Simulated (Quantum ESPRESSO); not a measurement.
# Angle-resolved view of monolayer T-TaS2

Aim: the bands that angle-resolved photoemission would see on monolayer T-TaS2, and the vacuum level. The plain 1×1 cell leaves out the charge-density wave that the real sheet forms. Spin–orbit coupling is left out of the bands unless a step names it.

Calculated with Quantum ESPRESSO 7.5; DFT, PBEsol, plane waves, ultrasoft GBRV pseudopotentials, scalar-relativistic.

### 1. Set-up

The cell holds 3 atoms: 2 S and 1 Ta. Cell: a = 3.350 Å, b = 3.350 Å, c = 17.930 Å, α = 90.0°, β = 90.0°, γ = 120.0°. It derives from TaS2. How the cell was made: sheets cut from a layered crystal; 1 sheet; biaxial strain (%): 0. Regions: L1, 1 atom (1 S); L2, 1 atom (1 Ta); L3, 1 atom (1 S). Vacuum lies along c.

### 2. Relaxation

Levels and vacuum steps follow bond lengths, so the atoms are relaxed first. A dispersion term is on.

Contents of relax.in:

```
&control
  calculation = 'relax'
  prefix = 'pes'
  outdir = './tmp'
  pseudo_dir = './pp'
  tprnfor = .true.
  nstep = 45
  forc_conv_thr = 0.00117
/
&system
  ibrav = 0
  nat = 3
  ntyp = 2
  ecutwfc = 40.0
  ecutrho = 200.0
  occupations = 'smearing'
  nbnd = 21
  smearing = 'fd'
  degauss = 0.00147
  nspin = 2
  starting_magnetization(2) = -0.046
  vdw_corr = 'dft-d3'
  dftd3_version = 4
/
&electrons
  conv_thr = 1.8e-08
  mixing_beta = 0.3
  electron_maxstep = 120
  mixing_mode = 'local-TF'
/
&ions
/
ATOMIC_SPECIES
S 32.0600 s_pbesol_v1.4.uspp.F.UPF
Ta 180.9479 ta_pbesol_v1.uspp.F.UPF
CELL_PARAMETERS angstrom
 3.350000000 0.000000000 0.000000000
 -1.675000000 2.901185103 0.000000000
 0.000000000 0.000000000 17.930000000
ATOMIC_POSITIONS crystal
S 0.333333333 0.666666667 0.581706637
Ta 0.000000000 0.000000000 0.500000000
S 0.666666667 0.333333333 0.418293363
K_POINTS automatic
6 6 1 0 0 0
```

The run is started by

```bash
OMP_NUM_THREADS=1 mpirun -n 4 pw.x -nk 4 -in relax.in > relax.out
```

Output:

```text
Program PWSCF v.7.5 starts

     This program is part of the open-source Quantum ESPRESSO suite
     for quantum simulation of materials; please cite
         "P. Giannozzi et al., J. Phys.:Condens. Matter 21 395502 (2009);
         "P. Giannozzi et al., J. Phys.:Condens. Matter 29 465901 (2017);
         "P. Giannozzi et al., J. Chem. Phys. 152 154105 (2020);
          URL
     in publications or presentations arising from this work. More details at

     Parallel version (MPI & OpenMP), running on       4 processor cores
     Number of MPI processes:                 4
     Threads/MPI process:                     1

     MPI processes distributed on     1 nodes
     34767 MiB available memory on the printing compute node when the environment starts

     Current dimensions of program PWSCF are:
     Max number of different atomic species (ntypx) = 10
     Max number of k-points (npk) =  40000
     Max angular momentum in pseudopotentials (lmaxx) =  4
     Message from routine setup:
     using ibrav=0 with symmetry is DISCOURAGED, use correct ibrav instead

     K-points division:     npool     =       4
     Subspace diagonalization in iterative solution of the eigenvalue problem:
     a serial algorithm will be used

     G-vector sticks info
     --------------------
     sticks:   dense  smooth     PW     G-vecs:    dense   smooth      PW
     Sum         559     439    139                56259    40187    6693

     Using Slab Decomposition

     bravais-lattice index     =            0
     lattice parameter (alat)  =       6.3306  a.u.
     unit-cell volume          =    1175.9724 (a.u.)^3
     number of atoms/cell      =            3
     number of atomic types    =            2
     number of electrons       =        25.00
     number of Kohn-Sham states=           21
     kinetic-energy cutoff     =      40.0000  Ry
     charge density cutoff     =     200.0000  Ry
     scf convergence threshold =      1.8E-08
     mixing beta               =       0.3000
     number of iterations used =            8  local-TF  mixing
     energy convergence thresh.=      1.0E-04
     force convergence thresh. =      1.2E-03
     Exchange-correlation= SLA  PW   PSX  PSC
                           (   1   4  10   8   0   0   0)
     nstep                     =           45

     celldm(1)=   6.330583  celldm(2)=   0.000000  celldm(3)=   0.000000
     celldm(4)=   0.000000  celldm(5)=   0.000000  celldm(6)=   0.000000

     crystal axes: (cart. coord. in units of alat)
               a(1) = (   1.000000   0.000000   0.000000 )
               a(2) = (  -0.500000   0.866025   0.000000 )
               a(3) = (   0.000000   0.000000   5.352239 )

     reciprocal axes: (cart. coord. in units 2 pi/alat)
               b(1) = (  1.000000  0.577350 -0.000000 )
               b(2) = (  0.000000  1.154701  0.000000 )
               b(3) = (  0.000000 -0.000000  0.186838 )

     PseudoPot. # 1 for S  read from file:
     ./pp/s_pbesol_v1.4.uspp.F.UPF
     Pseudo is Ultrasoft + core correction, Zval =  6.0
     Generated by new atomic code, or converted to UPF format
     Using radial grid of  907 points,  6 beta functions with:
                l(1) =   0
                l(2) =   0
                l(3) =   1
                l(4) =   1
                l(5) =   2
                l(6) =   2
     Q(r) pseudized with  8 coefficients,  rinner =    1.300   1.300   1.300
                                                       1.300   1.300

     PseudoPot. # 2 for Ta read from file:
     ./pp/ta_pbesol_v1.uspp.F.UPF
     Pseudo is Ultrasoft + core correction, Zval = 13.0
     Generated by new atomic code, or converted to UPF format
     Using radial grid of  921 points,  7 beta functions with:
                l(1) =   0
                l(2) =   0
                l(3) =   1
                l(4) =   1
                l(5) =   2
                l(6) =   2
                l(7) =   3
     Q(r) pseudized with  6 coefficients,  rinner =    1.300   1.300   1.300
                                                       1.300   1.300   1.300
                                                       1.300

     atomic species   valence    mass     pseudopotential
     S                 6.00    32.06000     S ( 1.00)
     Ta               13.00   180.94790     Ta( 1.00)

     Starting magnetic structure
     atomic species   magnetization
     S               0.000
     Ta             -0.046

     12 Sym. Ops., with inversion, found

   Cartesian axes

     site n.     atom                  positions (alat units)
         1        S      tau(   1) = (  -0.0000000   0.5773503   3.1134328  )
         2        Ta     tau(   2) = (   0.0000000   0.0000000   2.6761194  )
         3        S      tau(   3) = (   0.5000000   0.2886751   2.2388060  )

     --------------------------------------------
     DFT-D3 Dispersion Correction (3-body terms):
     --------------------------------------------
       Reference C6 values for interpolation:

         atom   Coordination number   C6
         S          0.000           268.01
         S          0.995           261.99
         S          1.990           251.62
         Ta         0.000          2327.65
         Ta         1.946          1319.50
         Ta         2.899           917.54

       Values used:

         atom   Coordination number  R0_AB[au]  C6      C8
         S          3.399            3.128    251.62  12327.25
         Ta        10.065            3.872    917.54 163439.10
         S          3.399            3.128    251.62  12327.25

         Molecular C6 ( Ry / a.u.^6 ) =      3830.07

     number of k points=     7  Fermi-Dirac smearing, width (Ry)=  0.0015
                       cart. coord. in units 2pi/alat
        k(    1) = (   0.0000000   0.0000000   0.0000000), wk =   0.0277778
        k(    2) = (   0.0000000   0.1924501   0.0000000), wk =   0.1666667
        k(    3) = (   0.0000000   0.3849002   0.0000000), wk =   0.1666667
        k(    4) = (   0.0000000  -0.5773503   0.0000000), wk =   0.0833333
        k(    5) = (   0.1666667   0.2886751   0.0000000), wk =   0.1666667
        k(    6) = (   0.1666667   0.4811252   0.0000000), wk =   0.3333333
        k(    7) = (   0.3333333   0.5773503   0.0000000), wk =   0.0555556

     Dense  grid:    56259 G-vectors     FFT dimensions: (  30,  30, 160)

     Smooth grid:    40187 G-vectors     FFT dimensions: (  25,  25, 144)

     Estimated max dynamical RAM per process >     151.97 MB

     Estimated total dynamical RAM >     525.48 MB
     Generating pointlists ...
[...]
iteration # 15     ecut=    40.00 Ry     beta= 0.30
     Davidson diagonalization with overlap
     ethr =  7.21E-11,  avg # of iterations =  3.1

     negative rho (up, down):  4.699E-02 4.699E-02

     total cpu time spent up to now is       94.6 secs

     total energy              =    -190.05560423 Ry
     estimated scf accuracy    <       0.00000001 Ry

     total magnetization       =     0.01 Bohr mag/cell
     absolute magnetization    =     0.01 Bohr mag/cell

     iteration # 16     ecut=    40.00 Ry     beta= 0.30
     Davidson diagonalization with overlap
     ethr =  5.04E-11,  avg # of iterations =  3.0

     negative rho (up, down):  4.699E-02 4.699E-02

     total cpu time spent up to now is       96.0 secs

     total energy              =    -190.05560405 Ry
     estimated scf accuracy    <       0.00000001 Ry

     total magnetization       =     0.01 Bohr mag/cell
     absolute magnetization    =     0.01 Bohr mag/cell

     iteration # 17     ecut=    40.00 Ry     beta= 0.30
     Davidson diagonalization with overlap
     ethr =  4.30E-11,  avg # of iterations =  3.9

     negative rho (up, down):  4.699E-02 4.699E-02

     total cpu time spent up to now is       97.5 secs

     total energy              =    -190.05560441 Ry
     estimated scf accuracy    <          1.6E-09 Ry

     total magnetization       =     0.00 Bohr mag/cell
     absolute magnetization    =     0.00 Bohr mag/cell

     iteration # 18     ecut=    40.00 Ry     beta= 0.30
     Davidson diagonalization with overlap
     ethr =  6.51E-12,  avg # of iterations =  2.7

     negative rho (up, down):  4.699E-02 4.699E-02

     total cpu time spent up to now is       98.9 secs

     total energy              =    -190.05560442 Ry
     estimated scf accuracy    <          7.1E-10 Ry

     total magnetization       =     0.00 Bohr mag/cell
     absolute magnetization    =     0.00 Bohr mag/cell

     iteration # 19     ecut=    40.00 Ry     beta= 0.30
     Davidson diagonalization with overlap
     ethr =  2.82E-12,  avg # of iterations =  3.1

     negative rho (up, down):  4.699E-02 4.699E-02

     total cpu time spent up to now is      100.4 secs

     total energy              =    -190.05560442 Ry
     estimated scf accuracy    <          2.2E-10 Ry

     total magnetization       =     0.00 Bohr mag/cell
     absolute magnetization    =     0.00 Bohr mag/cell

     iteration # 20     ecut=    40.00 Ry     beta= 0.30
     Davidson diagonalization with overlap
     ethr =  8.73E-13,  avg # of iterations =  3.4

     negative rho (up, down):  4.699E-02 4.699E-02

     total cpu time spent up to now is      101.8 secs

     total energy              =    -190.05560442 Ry
     estimated scf accuracy    <          3.1E-10 Ry

     total magnetization       =    -0.00 Bohr mag/cell
     absolute magnetization    =     0.00 Bohr mag/cell

     iteration # 21     ecut=    40.00 Ry     beta= 0.30
     Davidson diagonalization with overlap
     ethr =  8.73E-13,  avg # of iterations =  1.4

     negative rho (up, down):  4.699E-02 4.699E-02

     Magnetic moment per site  (integrated on atomic sphere of radius R)
     atom   1 (R=0.299)  charge=  4.2133  magn= -0.0000
     atom   2 (R=0.299)  charge=  9.4706  magn= -0.0000
     atom   3 (R=0.299)  charge=  4.2133  magn= -0.0000

     total cpu time spent up to now is      102.8 secs

     End of self-consistent calculation

 ------ SPIN UP ------------

[...]
k = 0.0000-0.5774 0.0000 (  5046 PWs)   bands (ev):

[...]
k = 0.1667 0.4811 0.0000 (  5006 PWs)   bands (ev):

[...]
k = 0.3333 0.5774 0.0000 (  4986 PWs)   bands (ev):

[...]
4.5467   6.5468   8.4390   8.5357   8.5357

 ------ SPIN DOWN ----------

          k = 0.0000 0.0000 0.0000 (  5001 PWs)   bands (ev):

[...]
4.2299   4.3718   4.7284   5.1744   5.4903

          k = 0.0000 0.1925 0.0000 (  5051 PWs)   bands (ev):

[...]
4.1712   4.9770   5.3512   5.9376   6.8999

          k = 0.0000 0.3849 0.0000 (  5023 PWs)   bands (ev):

[...]
4.5456   5.8804   6.3369   6.4373   7.0592

          k = 0.0000-0.5774 0.0000 (  5046 PWs)   bands (ev):

   -68.6384 -35.3716 -35.1456 -35.0436 -13.2393 -12.4955  -6.7955  -4.7989
    -4.2938  -3.8692  -2.7572  -1.8996  -1.0043   2.6170   3.1788   4.7796
     4.8014   4.9451   6.4554   7.1615   8.3979

          k = 0.1667 0.2887 0.0000 (  5037 PWs)   bands (ev):

   -68.6433 -35.2489 -35.1343 -35.0653 -13.6488 -13.0543  -5.1671  -5.0324
    -4.5235  -3.3508  -3.1297  -1.9554   0.4209   0.9019   2.5135   3.4993
     4.4537   5.9383   6.4123   6.9095   7.3500

          k = 0.1667 0.4811 0.0000 (  5006 PWs)   bands (ev):

   -68.6384 -35.3339 -35.1842 -35.0435 -13.0727 -12.7037  -6.1514  -5.1131
    -4.0868  -3.8564  -3.4538  -2.7435   0.2711   1.8488   2.9034   3.8258
     5.4424   6.3079   6.7404   7.6061   8.0860

          k = 0.3333 0.5774 0.0000 (  4986 PWs)   bands (ev):

   -68.6368 -35.2818 -35.2818 -35.0363 -12.7235 -12.7235  -5.4411  -5.2766
    -5.2766  -3.5494  -3.5494  -3.3775   1.4449   1.7936   1.7936   4.5467
     4.5467   6.5467   8.4390   8.5357   8.5357

     the Fermi energy is     0.2281 ev

!    total energy              =    -190.05560443 Ry
     estimated scf accuracy    <          7.6E-11 Ry
     smearing contrib. (-TS)   =      -0.00039084 Ry
     internal energy E=F+TS    =    -190.05521359 Ry

     The total energy is F=E-TS. E is the sum of the following terms:
     one-electron contribution =    -790.53065710 Ry
     hartree contribution      =     395.31814766 Ry
     xc contribution           =     -58.77378095 Ry
     ewald contribution        =     263.98109237 Ry
     DFT-D3 Dispersion         =      -0.05001558 Ry

     total magnetization       =    -0.00 Bohr mag/cell
     absolute magnetization    =     0.00 Bohr mag/cell

     convergence has been achieved in  21 iterations

     negative rho (up, down):  4.699E-02 4.699E-02

     Forces acting on atoms (cartesian axes, Ry/au):

     atom    1 type  1   force =     0.00000000    0.00000000    0.00002977
     atom    2 type  2   force =     0.00000000    0.00000000    0.00000000
     atom    3 type  1   force =     0.00000000    0.00000000   -0.00002977

     Total force =     0.000042     Total SCF correction =     0.000023
     SCF correction compared to forces is large: reduce conv_thr to get better values
     Energy error            =      1.2E-06 Ry
     Gradient error          =      3.0E-05 Ry/Bohr

     bfgs converged in   5 scf cycles and   4 bfgs steps
     (criteria: energy <  1.0E-04 Ry, force <  1.2E-03 Ry/Bohr)

     End of BFGS Geometry Optimization

     Final energy             =    -190.0556044264 Ry

     File ./tmp/pes.bfgs deleted, as requested
Begin final coordinates

ATOMIC_POSITIONS (crystal)
S                0.3333333330        0.6666666670        0.5841754130
Ta               0.0000000000       -0.0000000000        0.5000000000
S                0.6666666670        0.3333333330        0.4158245870
End final coordinates

     XML data file, charge density, pseudopotentials, collected wavefunctions

     Called by init_run:

     Called by electrons:

     Called by c_bands:

     Called by *egterg:

     Called by h_psi:
                                        0.00s GPU  (    1250 calls)

     General routines

     Parallel routines

=------------------------------------------------------------------------------=
   JOB DONE.
=------------------------------------------------------------------------------=
Note: The following floating-point exceptions are signalling: IEEE_UNDERFLOW_FLAG
Note: The following floating-point exceptions are signalling: IEEE_UNDERFLOW_FLAG
Note: The following floating-point exceptions are signalling: IEEE_UNDERFLOW_FLAG
Note: The following floating-point exceptions are signalling: IEEE_UNDERFLOW_FLAG
```

Wall time 1.7 min (4 MPI ranks of Arm Neoverse V1, shared host); 6.9 min of CPU time.

Relaxation path:

```
step  energy less that of the first step (eV)  largest force (eV/Å)
   1                                   0.0000                0.7177
   2                                  -0.0175                0.4671
   3                                  -0.0283                0.2008
   4                                  -0.0309                0.0150
   5                                  -0.0310                0.0008
   6                                  -0.0310                0.0008
```

The atoms that moved most (Å):

```
atom     dx     dy      dz  length
  S3  0.000  0.000  -0.044   0.044
  S1  0.000  0.000   0.044   0.044
```

The relaxed structure:

```
CELL_PARAMETERS angstrom
3.35000 0.00000 0.00000
-1.67500 2.90118 0.00000
0.00000 0.00000 17.93000
ATOMIC_POSITIONS crystal
S 0.33333 0.66667 0.58418
Ta 0.00000 0.00000 0.50000
S 0.66667 0.33333 0.41582
```

Numbers from this step:

* free energy: -2585.8382 eV
* Fermi energy: 0.2281 eV

The relaxation ends 10 meV an atom lower, with a largest force of 7.7e-4 eV/Å.

(Part 1 of 4 ends here.)

[Logs are printed without paths, hosts, clocks, repeated set-up lines and the standing remarks that a program may print on its own settings, such as how far it seeks lower states.]

[Hosts, paths, dates, database ids (printed as entryN), source tags and the programs' standing remarks are cut or masked in the printed files.]

[Maps of the electrostatic potential energy from the unnamed code leave out the sawtooth potential of an applied field or a dipole correction, so their vacuum need not be flat; work functions include it.]
